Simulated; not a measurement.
**BiP (model structure): convergence and level of theory in optics**

How far do the settings move the optical read-outs of BiP (model structure)? The cell was made here by substitution or stacking, whether or not such a phase is known.

Program: an electronic-structure code. Level of theory: DFT, PBE, plane-wave PAW, default files, scalar-relativistic, independent-particle optical response without local fields. Results are calculated unless marked as measured.

## Step 1: The starting structure

The cell holds 2 atoms: 1 Bi and 1 P. Cell: a = 4.111 Å, b = 4.111 Å, c = 26.508 Å, α = 90.0°, β = 90.0°, γ = 60.0°. All As replaced by Bi in a single layer of AsP. Vacuum lies along c. The height across the vacuum is the one that the program set for its solve, not the one typed.

## Step 2: Relaxation

The structure was built or cut out here, so it is relaxed before any spectrum is computed.

This step: DFT, PBE, plane-wave PAW, default files, scalar-relativistic, relaxation.

Contents of input.yaml:

```yaml
crystal:
  lattice:
    - [4.11086355, 0.0, 0.0]
    - [2.05543178, 3.56011227, 0.0]
    - [0.0, 0.0, 17.21363121]
  atoms:
    - { symbol: Bi, position: [0.66666667, 0.66666667, 0.53932318] }
    - { symbol: P, position: [0.0, 0.0, 0.46067682] }
  periodic: [true, true, false]
kpoints:
  mp_grid: { grid: [8, 8, 1] }
scf:
  occupations: { method: fermi_dirac, width: 0.05 }
hamiltonian:
  xc: pbe
  pseudopotentials: { kind: paw }
output:
  forces: true
  stress: true
relax:
  f_tol: 0.02
  max_steps: 50
  cell: {}
```

The run is started by

```sh
$ dft run input.yaml --threads 4 --pin off --max-ram 8192MiB --backend cpu --events-out ev --progress --plain --runs-dir out
```

Numbers of over 12 decimals in the logs are rounded to 6 here.

Output:

```text
[...]
--- Relaxed structure (6 steps of the walk, 6 accepted, 1 SCFs on fresh bases) ---
  F+E_penalty+E_count = -13151.76795105 eV   max|allowed force component| = 2.754e-3 eV/Å   (the final SCF, on the basis selected at the relaxed cell)
  cell:  # Å, volume = 345.9991 Å³
    - [3.882282, -2.726235776086349e-9, 0]
    - [1.941141, 3.362155, 0]
    - [0, 0, 26.507579]
  atoms:
    - { symbol: Bi, position: [0.666667, 0.666667, 0.352509] }
    - { symbol: P, position: [1.079383514545138e-17, 0, 0.296877] }
[key lines of the parts left out:]
SCF converged after 8 iterations
Free energy (F): -13151.767951 eV
Fermi energy:    -4.472930 eV
P = ½ c Tr σ = -0.0217 N/m
```

It took 6.3 s on 4 threads of Intel Xeon 6975P-C (Granite Rapids), shared host; peak memory 0.63 GiB; 22 s of CPU time.

With the open boundary the program solves in a cell lengthened to 26.5 Å along the normal; volumes below are of that cell.

The steps of the relaxation:

| step | energy less that of the first step (eV) | largest force component (eV/Å) | volume (Å³) |
| --- | --- | --- | --- |
| 1 | 0.0000 | 0.3283 | 387.94 |
| 2 | -0.0139 | 1.3076 | 359.46 |
| 3 | -0.1020 | 0.3019 | 362.67 |
| 4 | -0.1248 | 0.0168 | 353.05 |
| 5 | -0.1287 | 0.0148 | 348.19 |
| 6 | -0.1292 | 0.0032 | 346.00 |
| 7* | -0.1283 | 0.0028 | 346.00 |

Relaxation steps marked * repeat the geometry before them on a plane-wave basis chosen anew for their cell, so energy and pressure can jump there.

The run keeps the 6 symmetry operations that it works with, so distortions that break them were not tested.

| cell as run | before | after | change |
| --- | --- | --- | --- |
| a (Å) | 4.111 | 3.882 | -5.6 % |
| b (Å) | 4.111 | 3.882 | -5.6 % |

The atoms that moved most (Å, along periodic axes as changes of fractional coordinates times the final cell, across vacuum about the mean position):

| atom | dx | dy | dz | length |
| --- | --- | --- | --- | --- |
| Bi1 | 0.000 | 0.000 | 0.060 | 0.060 |
| P2 | 0.000 | 0.000 | -0.060 | 0.060 |

Final coordinates:

```cif
data_structure
_symmetry_space_group_name_H-M 'P 1'
_symmetry_Int_Tables_number 1
_cell_length_a 3.8823
_cell_length_b 3.8823
_cell_length_c 26.5076
_cell_angle_alpha 90.000
_cell_angle_beta 90.000
_cell_angle_gamma 60.000
_cell_volume 346.00
loop_
_atom_site_label
_atom_site_type_symbol
_atom_site_fract_x
_atom_site_fract_y
_atom_site_fract_z
_atom_site_occupancy
Bi1 Bi 0.66667 0.66667 0.35251 1
P2 P 0.00000 0.00000 0.29688 1
```

The relaxation ends with a largest force component of 0.0028 eV/Å.

## Step 3: Spectrum

The spectrum is a sum over vertical transitions between filled and empty bands at the fixed density, so many empty bands are needed.

This step: DFT, PBE, plane-wave PAW, default files, scalar-relativistic, independent-particle optical response without local fields.

Contents of input.yaml:

```yaml
crystal:
  lattice:
    - [3.8822823017, -2.7e-09, 0.0]
    - [1.9411411532, 3.3621550966, 0.0]
    - [0.0, 0.0, 26.5075788741]
  atoms:
    - { symbol: Bi, position: [0.6666666667, 0.6666666667, 0.3525086418] }
    - { symbol: P, position: [0.0, 0.0, 0.2968766262] }
  periodic: [true, true, false]
kpoints:
  mp_grid: { grid: [8, 8, 1] }
scf:
  occupations: { method: fixed }
hamiltonian:
  xc: pbe
  pseudopotentials: { kind: paw }
output:
  optics:
    e_range: [0, 10]
    de: 0.05
    sigma: 0.15
    nscf_kmesh: { grid: [15, 15, 1] }
    bands: { spectra_wanted_up_to: 10 }
```

Output:

```text
[...]
Crystal: 2 atoms, lattice volume = 345.999 Å³
Basis set: ecut = 420 eV, 6809 PW (Γ)
Bands: 14, of which v1, the nominal top of the filled ones, is band 10 counted from 1 (9 counted from 0)
[...]
k-points: 10 of 64 (time reversal used)
[...]
SCF 1 converged in 10 iterations: F = -13151.767984 eV  dr2 = 4.14e-12
[...]
SCF converged after 10 iterations
Free energy (F): -13151.767984 eV
[...]
Fermi energy:    -5.210545 eV
[...]
(head of the table of spectra)
# eps_inf(xx yy zz) = 3.717654 3.717654 2.116200
# eps_inf_bands = all
# eps_inf_summed_bands(xx yy zz) = 3.694814 3.694814 2.092696
# eps_inf_completed(xx yy zz) = 3.717654 3.717654 2.116200
# k_sum = mesh_cells
# eps2_relative_error = 0.0004
# eps_inf_relative_error = 0.0039
# f_sum_n_eff(xx yy zz) = 11.649290 11.649290 11.574962 of n_electrons = 20.000000
# f_sum_n_eff_momentum_only(xx yy zz) = 9.779099 9.779099 9.719200
# n_bands = 40
# n_bands_set_by = photon_energy
# valid_up_to_ev = 14.633128
# evaluated_top_ev = 40.350000
# all_electron_strengths = true
# band_completion = completed
# lanczos_steps = 8
# wanted_up_to_ev = 10.000000
# change_inside_cells = 0.0005 (estimated)
```

Run time: 14 s. Hardware: 4 threads; peak memory 1.2 GiB.

Read-outs, printed or worked out from the files:

```
static polarisability along x                         : 5.733 Å
onset (0.5 % absorbance, or the direct gap if higher) : 1.448 eV
strongest absorbance peak                             : 3.470 eV
peak absorbance                                       : 18.40 %
least direct gap on the mesh                          : 1.448 eV
bands summed                                          : 40
spectra valid up to                                   : 14.63 eV
program's estimate of the k-sum error in Im epsilon   : 0.04 %
electrons in the f-sum                                : 11.65
```

The absorbance of the free sheet, E ∥ x or y has structure finer than the step of the table below, so its rows give means over 0.5 eV, whole bins alone (the curve runs from 0 to 10 eV). Peaks (eV: height): 2.60: 17.9, 3.45: 18.4, 7.25: 5.44.

Table of absorbance of the free sheet, E ∥ x or y by photon energy; means over each step:

photon energy (eV), absorbance of the free sheet, E ∥ x or y (%) and a bar:
```
      0.5        0.0 
      1.0        0.0 
      1.5        1.7 ###
      2.0        5.7 ##########
      2.5       14.1 #########################
      3.0       13.2 ########################
      3.5       16.6 ##############################
      4.0       13.7 #########################
      4.5       12.4 ######################
      5.0       11.1 ####################
      5.5        6.6 ############
      6.0        3.2 ######
      6.5        3.1 ######
      7.0        3.9 #######
      7.5        4.4 ########
      8.0        3.8 #######
      8.5        3.0 #####
      9.0        3.2 ######
      9.5        4.1 #######
```

## Step 4: Functional PBEsol

Another local or semilocal functional on the same cell shows how much of the result is the choice of functional.

This step: DFT, PBEsol, plane-wave PAW, default files, scalar-relativistic, independent-particle optical response without local fields.

Edit input.yaml of step 3 so:

```diff
@@ -14,3 +14,3 @@
 hamiltonian:
-  xc: pbe
+  xc: pbesol
   pseudopotentials: { kind: paw }
```

Output:

```text
[...]
Crystal: 2 atoms, lattice volume = 345.999 Å³
Basis set: ecut = 420 eV, 6809 PW (Γ)
Bands: 14, of which v1, the nominal top of the filled ones, is band 10 counted from 1 (9 counted from 0)
[...]
k-points: 10 of 64 (time reversal used)
[...]
SCF 1 converged in 12 iterations: F = -12981.392811 eV  dr2 = 5.31e-13
[...]
SCF converged after 12 iterations
Free energy (F): -12981.392811 eV
[...]
Fermi energy:    -5.253486 eV
[...]
(head of the table of spectra)
# eps_inf(xx yy zz) = 3.809227 3.809227 2.109482
# eps_inf_bands = all
# eps_inf_summed_bands(xx yy zz) = 3.786453 3.786453 2.086043
# eps_inf_completed(xx yy zz) = 3.809227 3.809227 2.109482
# k_sum = mesh_cells
# eps2_relative_error = 0.0005
# eps_inf_relative_error = 0.0039
# f_sum_n_eff(xx yy zz) = 11.679826 11.679826 11.605703 of n_electrons = 20.000000
# f_sum_n_eff_momentum_only(xx yy zz) = 9.788008 9.788008 9.728283
# n_bands = 40
# n_bands_set_by = photon_energy
# valid_up_to_ev = 14.671086
# evaluated_top_ev = 40.400000
# all_electron_strengths = true
# band_completion = completed
# lanczos_steps = 8
# wanted_up_to_ev = 10.000000
# change_inside_cells = 0.0005 (estimated)
```

The job ended after 14 s (4 threads; peak memory 1.2 GiB).

This step gave:

- static polarisability along x: 5.926 Å
- onset (0.5 % absorbance, or the direct gap if higher): 1.403 eV
- strongest absorbance peak: 3.436 eV
- peak absorbance: 18.73 %
- least direct gap on the mesh: 1.403 eV
- spectra valid up to: 14.67 eV
- program's estimate of the k-sum error in Im epsilon: 0.05 %
- electrons in the f-sum: 11.68

The absorbance of the free sheet has structure finer than the step of the table below, so its rows give means over 0.5 eV, whole bins alone (the curve runs from 0 to 10 eV). Peaks (eV: height): base run 2.60: 17.9, 3.45: 18.4, 7.25: 5.44; functional PBEsol 2.55: 18.1, 3.45: 18.7, 7.20: 5.57.

The runs together. Table of absorbance of the free sheet by photon energy; means over each step:

| photon energy (eV) | base run (%) | functional PBEsol (%) |
| --- | --- | --- |
| 0.5 | 0 | 0 |
| 1.0 | 0.00689 | 0.0191 |
| 1.5 | 1.68 | 1.94 |
| 2.0 | 5.65 | 6.05 |
| 2.5 | 14.1 | 14.7 |
| 3.0 | 13.2 | 13.4 |
| 3.5 | 16.6 | 16.8 |
| 4.0 | 13.7 | 13.6 |
| 4.5 | 12.4 | 12.2 |
| 5.0 | 11.1 | 10.8 |
| 5.5 | 6.57 | 6.42 |
| 6.0 | 3.24 | 3.13 |
| 6.5 | 3.12 | 3.17 |
| 7.0 | 3.90 | 4.05 |
| 7.5 | 4.41 | 4.43 |
| 8.0 | 3.78 | 3.70 |
| 8.5 | 2.97 | 2.77 |
| 9.0 | 3.17 | 3.27 |
| 9.5 | 4.12 | 3.94 |

The static polarisability goes from 5.73 to 5.93 Å, the least direct gap goes from 1.45 to 1.40 eV, the onset goes from 1.45 to 1.40 eV and the strongest peak goes from 3.47 to 3.44 eV, at about the same cost.

## Step 5: Uniaxial strain, x +6.0 %

Deforming the cell changes overlaps and with them gaps and oscillator strengths.

This step: DFT, PBE, plane-wave PAW, default files, scalar-relativistic, independent-particle optical response without local fields.

Edit input.yaml of step 4 so:

```diff
@@ -2,4 +2,4 @@
   lattice:
-    - [3.8822823017, -2.7e-09, 0.0]
-    - [1.9411411532, 3.3621550966, 0.0]
+    - [4.1152192398, -2.7e-09, 0.0]
+    - [2.0576096224, 3.3621550966, 0.0]
     - [0.0, 0.0, 26.5075788741]
@@ -14,3 +14,3 @@
 hamiltonian:
-  xc: pbesol
+  xc: pbe
   pseudopotentials: { kind: paw }
@@ -21,3 +21,3 @@
     sigma: 0.15
-    nscf_kmesh: { grid: [15, 15, 1] }
+    nscf_kmesh: { grid: [14, 14, 1] }
     bands: { spectra_wanted_up_to: 10 }
```

Output:

```text
[...]
Crystal: 2 atoms, lattice volume = 366.759 Å³
Basis set: ecut = 420 eV, 7229 PW (Γ)
Bands: 14, of which v1, the nominal top of the filled ones, is band 10 counted from 1 (9 counted from 0)
[...]
k-points: 21 of 64 (time reversal used)
[...]
SCF 1 converged in 11 iterations: F = -13151.706924 eV  dr2 = 9.22e-13
[...]
SCF converged after 11 iterations
Free energy (F): -13151.706924 eV
[...]
Fermi energy:    -5.170260 eV
[...]
(head of the table of spectra)
# eps_inf(xx yy zz) = 3.909229 3.770835 2.123375
# eps_inf_bands = all
# eps_inf_summed_bands(xx yy zz) = 3.887405 3.749202 2.101101
# eps_inf_completed(xx yy zz) = 3.909229 3.770835 2.123375
# k_sum = mesh_cells
# eps2_relative_error = 0.0004
# eps_inf_relative_error = 0.0039
# f_sum_n_eff(xx yy zz) = 11.615816 11.635871 11.559885 of n_electrons = 20.000000
# f_sum_n_eff_momentum_only(xx yy zz) = 9.749589 9.777777 9.711356
# n_bands = 42
# n_bands_set_by = photon_energy
# valid_up_to_ev = 14.652393
# evaluated_top_ev = 40.050000
# all_electron_strengths = true
# band_completion = completed
# lanczos_steps = 8
# wanted_up_to_ev = 10.000000
# change_inside_cells = 0.0006 (estimated)
```

Run time: 30 s. Hardware: 4 threads; peak memory 1.3 GiB; 1.9 min of CPU time.

This step gave:

- static polarisability along x: 6.137 Å
- onset (0.5 % absorbance, or the direct gap if higher): 1.185 eV
- strongest absorbance peak: 3.369 eV
- peak absorbance: 18.08 %
- least direct gap on the mesh: 1.059 eV
- bands summed: 42
- spectra valid up to: 14.65 eV
- program's estimate of the k-sum error in Im epsilon: 0.04 %
- electrons in the f-sum: 11.62

The atoms keep their fractional positions in the strained cell; they aren't relaxed.

The static polarisability goes from 5.73 to 6.14 Å, the least direct gap goes from 1.45 to 1.06 eV, the onset goes from 1.45 to 1.18 eV and the strongest peak goes from 3.47 to 3.37 eV, at 2.1 times the base run's time.

## Step 6: A changed input

In this try the input is made faulty on purpose, to show what that does.

Contents of input.yaml:

```yaml
crystal:
  lattice:
    - [3.8822823017, -2.7e-09, 0.0]
    - [1.9411411532, 3.3621550966, 0.0]
    - [0.0, 0.0, 26.5075788741]
  atoms:
    - { symbol: Bi, position: [0.6666666667, 0.6666666667, 0.3525086418] }
    - { symbol: P, position: [0.0, 0.0, 0.2968766262] }
  periodic: [true, true, false]
kpoints:
  mp_grid: { grid: [8, 8, 1] }
scf:
  occupations: { method: fixed }
  n_extra_bands: 1
  max_iter: 60
hamiltonian:
  xc: pbe
  pseudopotentials: { kind: paw }
output:
  optics:
    e_range: [0, 10]
    de: 0.05
    sigma: 0.15
    nscf_kmesh: { grid: [15, 15, 1] }
    bands: scf
```

Output:

```text
[...]
Crystal: 2 atoms, lattice volume = 345.999 Å³
Basis set: ecut = 420 eV, 6809 PW (Γ)
Bands: 11, of which v1, the nominal top of the filled ones, is band 10 counted from 1 (9 counted from 0)
Symmetry: 6 space group operations
[...]
k-points: 10 of 64 (time reversal used)
[...]
SCF iter   1: F=—  HF=-13151.766706 eV  |F-HF|=—  |Δ(HF+E_count)|=         —  Δρ=1.12e-3  dr2=8.62e-3  ethr=1.77e-3  ⟨swp⟩=7.8  Hψ=770  notcnv=0
[...]
SCF iter  10: F=-13151.767984 eV  HF=-13151.767984 eV  |F-HF|=1.82e-12  |Δ(HF+E_count)|=  2.26e-10  Δρ=4.13e-8  dr2=6.44e-12  ethr=1.00e-12  ⟨swp⟩=3.8  Hψ=606  notcnv=0
SCF 1 converged in 10 iterations: F = -13151.767984 eV  dr2 = 6.44e-12
[...]
NSCF: frozen V_eff on 27 k-points
[...]
SCF converged after 10 iterations
Free energy (F): -13151.767984 eV
[...]
Internal energy: -13151.767984 eV  (E = F + TS)
E sigma→0 (E₀):  -13151.767984 eV
Fermi energy:    -5.210546 eV
[...]
--- Band table (eV; the first three rows and the last of 10) ---
  k-point 0: bands = [... 6 lower, -12.1314, -5.5381, -5.2105, -5.2105, -3.7624]
  k-point 1: bands = [... 6 lower, -12.1497, -6.4683, -5.5226, -5.4765, -3.0810]
  k-point 2: bands = [... 6 lower, -12.3857, -7.8153, -6.1088, -5.5115, -3.5660]
  k-point 9: bands = [... 6 lower, -14.0161, -8.6805, -7.1655, -6.6149, -3.0774]
```

Wall time 5.2 s (4 threads); peak memory 0.67 GiB.

The run finished. A setting was moved off its sound value on purpose, so it serves as a test and not as the result.

The fault put into the input: too few empty bands for the window (output.optics.bands = "scf" and scf.n_extra_bands = 1).

The cure is to go back to the base run's input.

## Step 7: Coarser mesh, 9×9×1

A change of the response mesh tests the sum over the zone.

Edit input.yaml of step 6 so:

```diff
@@ -13,4 +13,2 @@
   occupations: { method: fixed }
-  n_extra_bands: 1
-  max_iter: 60
 hamiltonian:
@@ -23,3 +21,3 @@
     sigma: 0.15
-    nscf_kmesh: { grid: [15, 15, 1] }
-    bands: scf
+    nscf_kmesh: { grid: [9, 9, 1] }
+    bands: { spectra_wanted_up_to: 10 }
```

Output:

```text
[...]
Crystal: 2 atoms, lattice volume = 345.999 Å³
Basis set: ecut = 420 eV, 6809 PW (Γ)
Bands: 14, of which v1, the nominal top of the filled ones, is band 10 counted from 1 (9 counted from 0)
[...]
k-points: 10 of 64 (time reversal used)
[...]
SCF 1 converged in 10 iterations: F = -13151.767984 eV  dr2 = 4.14e-12
[...]
SCF converged after 10 iterations
Free energy (F): -13151.767984 eV
[...]
Fermi energy:    -5.210545 eV
[...]
(head of the table of spectra)
# eps_inf(xx yy zz) = 3.717983 3.717983 2.116303
# eps_inf_bands = all
# eps_inf_summed_bands(xx yy zz) = 3.695155 3.695155 2.092840
# eps_inf_completed(xx yy zz) = 3.717983 3.717983 2.116303
# k_sum = mesh_cells
# eps2_relative_error = 0.0012
# eps_inf_relative_error = 0.0039
# f_sum_n_eff(xx yy zz) = 11.653617 11.653617 11.576748 of n_electrons = 20.000000
# f_sum_n_eff_momentum_only(xx yy zz) = 9.777979 9.777979 9.719830
# n_bands = 40
# n_bands_set_by = photon_energy
# valid_up_to_ev = 14.648187
# evaluated_top_ev = 40.350000
# all_electron_strengths = true
# band_completion = completed
# lanczos_steps = 8
# wanted_up_to_ev = 10.000000
# change_inside_cells = 0.0008 (estimated)
```

Wall time 8.3 s (4 threads); peak memory 1 GiB.

This step gave:

| Property | Result |
| --- | --- |
| static polarisability along x | 5.733 Å |
| onset (0.5 % absorbance, or the direct gap if higher) | 1.448 eV |
| strongest absorbance peak | 3.470 eV |
| peak absorbance | 18.40 % |
| least direct gap on the mesh | 1.448 eV |
| bands summed | 40 |
| program's estimate of the k-sum error in Im epsilon | 0.12 % |
| electrons in the f-sum | 11.65 |

(Continued in part 2 of 2.)

[Logs are printed without paths, hosts, clocks, repeated set-up lines and the standing remarks that a program may print on its own settings, such as how far it seeks lower states.]

[Hosts, paths, dates, database ids (printed as entryN), source tags and the programs' standing remarks are cut or masked in the printed files.]
